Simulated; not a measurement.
# Be2C: convergence and level of theory in optics

Settings are changed, step by step, from a base run on Be2C. The cell comes from an older database entry, whose edges can differ from later determinations, mostly by under a per cent.

Main program and level: unnamed code; DFT, PBE, plane-wave PAW, default files, scalar-relativistic, independent-particle optical response without local fields.

This is a report of a sequence of runs, with most program output left out.

The database entry behind the starting cell differs from later determinations by our own check (0.1 to 0.3 % short, probably kX units), so it need not match the best structure at ambient conditions.

## (1) Starting point

Symmetry: Fm-3m, No. 225, cubic system. The conventional cell has a = 4.330 Å, b = 4.330 Å, c = 4.330 Å, α = 90.00°, β = 90.00°, γ = 90.00°. Nearest to C lie 8 Be at 1.87 Å. Nearest to Be lie 4 C at 1.87 Å. Farther neighbours are not listed.

## (2) Spectrum

With the density converged, the vertical transitions are summed over the zone.

File input.yaml:

```yaml
crystal:
  lattice:
    - [0.0, 2.165, 2.165]
    - [2.165, 0.0, 2.165]
    - [2.165, 2.165, 0.0]
  atoms:
    - { symbol: C, position: [0.0, 0.0, 0.0] }
    - { symbol: Be, position: [0.75, 0.75, 0.75] }
    - { symbol: Be, position: [0.25, 0.25, 0.25] }
kpoints:
  mp_grid: { grid: [9, 9, 9] }
scf:
  occupations: { method: fixed }
hamiltonian:
  xc: pbe
  pseudopotentials: { kind: paw }
output:
  optics:
    e_range: [0, 22]
    de: 0.05
    sigma: 0.15
    nscf_kmesh: { grid: [12, 12, 12] }
    bands: { spectra_wanted_up_to: 22 }
```

The run is started by

```bash
dft run input.yaml --threads 4 --pin off --max-ram 8192MiB --backend cpu --events-out ev --progress --plain --runs-dir out
```

It took 1.7 s on 4 threads of AMD EPYC 9R45, shared host; peak memory 0.51 GiB.

This step gave:

| Quantity | Value |
| --- | --- |
| electronic dielectric constant ε∞, mean over x, y and z (by symmetry where fewer were run) | 7.246 |
| absorption onset, first axis (α over 10⁴ cm⁻¹, or the direct gap if that lies higher) | 4.135 eV |
| main peak of Im epsilon, first axis | 7.374 eV |
| least direct gap on the mesh | 4.135 eV |
| bands summed | 19 |
| spectra valid up to | 35.38 eV |
| program's estimate of the k-sum error in Im epsilon | 0.08 % |
| electrons in the f-sum | 7.318 |

The Im ε, any direction by photon energy; read off at these points:

| photon energy (eV) | Im ε, any direction |
| --- | --- |
| 3.50 | 0 |
| 4.00 | 0.0738 |
| 4.50 | 2.00 |
| 5.00 | 2.85 |
| 5.50 | 3.50 |
| 6.00 | 5.58 |
| 6.50 | 9.97 |
| 7.00 | 23.2 |
| 7.35 | 34.2 |
| 7.50 | 30.4 |
| 8.00 | 14.9 |
| 8.50 | 10.7 |
| 9.00 | 8.76 |
| 9.50 | 6.87 |
| 10.00 | 5.74 |
| 10.50 | 5.27 |
| 11.00 | 4.31 |
| 11.50 | 3.50 |
| 12.00 | 2.85 |
| 12.50 | 2.38 |
| 13.00 | 2.04 |
| 13.50 | 1.65 |
| 14.00 | 1.41 |
| 14.50 | 1.24 |
| 15.00 | 1.09 |
| 15.50 | 0.952 |
| 16.00 | 0.784 |
| 16.50 | 0.697 |
| 17.00 | 0.634 |
| 17.50 | 0.553 |
| 18.00 | 0.482 |
| 18.50 | 0.455 |
| 19.00 | 0.360 |
| 19.50 | 0.329 |
| 20.00 | 0.304 |
| 20.50 | 0.283 |
| 21.00 | 0.266 |
| 21.50 | 0.269 |
| 22.00 | 0.277 |

The Im ε, any direction has its highest peak at 7.35 eV. 

## (3) Sum at the mesh points, 12×12×12

How good is the plain sum over mesh points?

input.yaml: that of step 2 with these lines changed.

```diff
@@ -22,2 +22,3 @@
     nscf_kmesh: { grid: [12, 12, 12] }
+    kdotp_interpolation: "off"
     bands: { spectra_wanted_up_to: 22 }
```

It took 0.98 s on 4 threads; peak memory 0.34 GiB.

Read-outs, printed or worked out from the files:

- electronic dielectric constant ε∞, mean over x, y and z (by symmetry where fewer were run): 7.249

The sum runs over mesh points 0.21 Å⁻¹ apart with no interpolation, so peaks are partly noise of the mesh and static values carry its error.

The Im ε has structure finer than the step of the table below, so its rows give means over 1 eV, whole bins alone (the curve runs from 0 to 22 eV). Peaks (eV: height): base run 7.3: 34.2; sum at the mesh points, 12×12×12 7.3: 35.1, 8.2: 26.0.

The runs together. Im ε against photon energy; means over each step:

| photon energy (eV) | base run | sum at the mesh points, 12×12×12 |
| --- | --- | --- |
| 3 | 0 | 0 |
| 4 | 0.528 | 0.330 |
| 5 | 2.82 | 2.90 |
| 6 | 5.89 | 5.95 |
| 7 | 22.9 | 23.4 |
| 8 | 16.5 | 17.9 |
| 9 | 8.72 | 6.85 |
| 10 | 5.84 | 5.75 |
| 11 | 4.36 | 5.00 |
| 12 | 2.86 | 2.34 |
| 13 | 2.03 | 1.98 |
| 14 | 1.42 | 1.56 |
| 15 | 1.10 | 1.13 |
| 16 | 0.798 | 0.662 |
| 17 | 0.631 | 0.626 |
| 18 | 0.491 | 0.622 |
| 19 | 0.376 | 0.287 |
| 20 | 0.306 | 0.337 |
| 21 | 0.270 | 0.240 |

ε∞ stays at 7.25 and the least direct gap stays at 4.14 eV, in 56 % of the base run's time.

## (4) Norm-conserving files

Norm-conserving potentials need a higher cutoff and treat the core region otherwise than PAW, so they check the potentials.

This step: DFT, PBE, plane waves, norm-conserving files, scalar-relativistic, independent-particle optical response without local fields.

input.yaml: that of step 3 with these lines changed.

```diff
@@ -15,3 +15,3 @@
   xc: pbe
-  pseudopotentials: { kind: paw }
+  pseudopotentials: { kind: nc }
 output:
@@ -22,3 +22,2 @@
     nscf_kmesh: { grid: [12, 12, 12] }
-    kdotp_interpolation: "off"
     bands: { spectra_wanted_up_to: 22 }
```

Elapsed: 3.6 s, on 4 threads; peak memory 0.75 GiB; 13 s of CPU time.

Read-outs, printed or worked out from the files:

| Property | Result |
| --- | --- |
| electronic dielectric constant ε∞, mean over x, y and z (by symmetry where fewer were run) | 7.247 |
| absorption onset, first axis (α over 10⁴ cm⁻¹, or the direct gap if that lies higher) | 4.138 eV |
| main peak of Im epsilon, first axis | 7.373 eV |
| least direct gap on the mesh | 4.138 eV |
| bands summed | 21 |
| spectra valid up to | 35.40 eV |
| electrons in the f-sum | 8.435 |

The runs together. Table of Im ε by photon energy; read off at these points:

| photon energy (eV) | base run | norm-conserving files |
| --- | --- | --- |
| 3.50 | 0 | 0 |
| 4.00 | 0.0738 | 0.0714 |
| 4.50 | 2.00 | 1.99 |
| 5.00 | 2.85 | 2.84 |
| 5.50 | 3.50 | 3.49 |
| 6.00 | 5.58 | 5.61 |
| 6.50 | 9.97 | 9.97 |
| 7.00 | 23.2 | 23.2 |
| 7.35 | 34.2 | 34.2 |
| 7.50 | 30.4 | 30.3 |
| 8.00 | 14.9 | 14.8 |
| 8.50 | 10.7 | 10.7 |
| 9.00 | 8.76 | 8.74 |
| 9.50 | 6.87 | 6.86 |
| 10.00 | 5.74 | 5.73 |
| 10.50 | 5.27 | 5.26 |
| 11.00 | 4.31 | 4.31 |
| 11.50 | 3.50 | 3.49 |
| 12.00 | 2.85 | 2.84 |
| 12.50 | 2.38 | 2.38 |
| 13.00 | 2.04 | 2.04 |
| 13.50 | 1.65 | 1.65 |
| 14.00 | 1.41 | 1.40 |
| 14.50 | 1.24 | 1.23 |
| 15.00 | 1.09 | 1.09 |
| 15.50 | 0.952 | 0.950 |
| 16.00 | 0.784 | 0.781 |
| 16.50 | 0.697 | 0.693 |
| 17.00 | 0.634 | 0.631 |
| 17.50 | 0.553 | 0.551 |
| 18.00 | 0.482 | 0.480 |
| 18.50 | 0.455 | 0.453 |
| 19.00 | 0.360 | 0.359 |
| 19.50 | 0.329 | 0.327 |
| 20.00 | 0.304 | 0.303 |
| 20.50 | 0.283 | 0.281 |
| 21.00 | 0.266 | 0.265 |
| 21.50 | 0.269 | 0.267 |
| 22.00 | 0.277 | 0.275 |

ε∞ stays at 7.25, the least direct gap stays at 4.14 eV, the onset stays at 4.14 eV and the main peak stays at 7.37 eV, at 2.1 times the base run's time.

## (5) The ladder

Times are for 4 threads of AMD EPYC 9R45, shared host. The series side by side:

| no. | run | electronic dielectric constant ε∞, mean over x, y and z (by symmetry where fewer were run) | least direct gap on the mesh (eV) | time | memory (GiB) |
| --- | --- | --- | --- | --- | --- |
| 1 | spectrum | 7.246 | 4.135 | 1.7 s | 0.51 |
| 2 | sum at the mesh points, 12×12×12 (k not converged) | 7.249 | 4.135 | 0.98 s | 0.34 |
| 3 | norm-conserving files | 7.247 | 4.138 | 3.6 s | 0.75 |

## (6) Results

| Item | Value |
| --- | --- |
| electronic dielectric constant ε∞, mean over x, y and z (by symmetry where fewer were run) (independent particles) | 7.25 |
| absorption onset, first axis (α over 10⁴ cm⁻¹, or the direct gap if that lies higher) | 4.14 eV |
| main peak of Im epsilon, first axis | 7.37 eV |

In words: ε∞ changes by under 1 % in “sum at the mesh points, 12×12×12” and “norm-conserving files”. Lines 0.15 eV wide carry a tail of absorption under the direct gap, past the threshold already at 4.05 eV. Excitons and phonon-assisted transitions are missing, and so are local fields; PBE gaps are as a rule too small, which pulls the onset down and ε∞ up. In the base run ε includes the program's bounded estimate of what the bands above those summed add.

[Logs are printed without paths, hosts, clocks, repeated set-up lines and the standing remarks that a program may print on its own settings, such as how far it seeks lower states.]

[Hosts, paths, dates, database ids (printed as entryN), source tags and the programs' standing remarks are cut or masked in the printed files.]
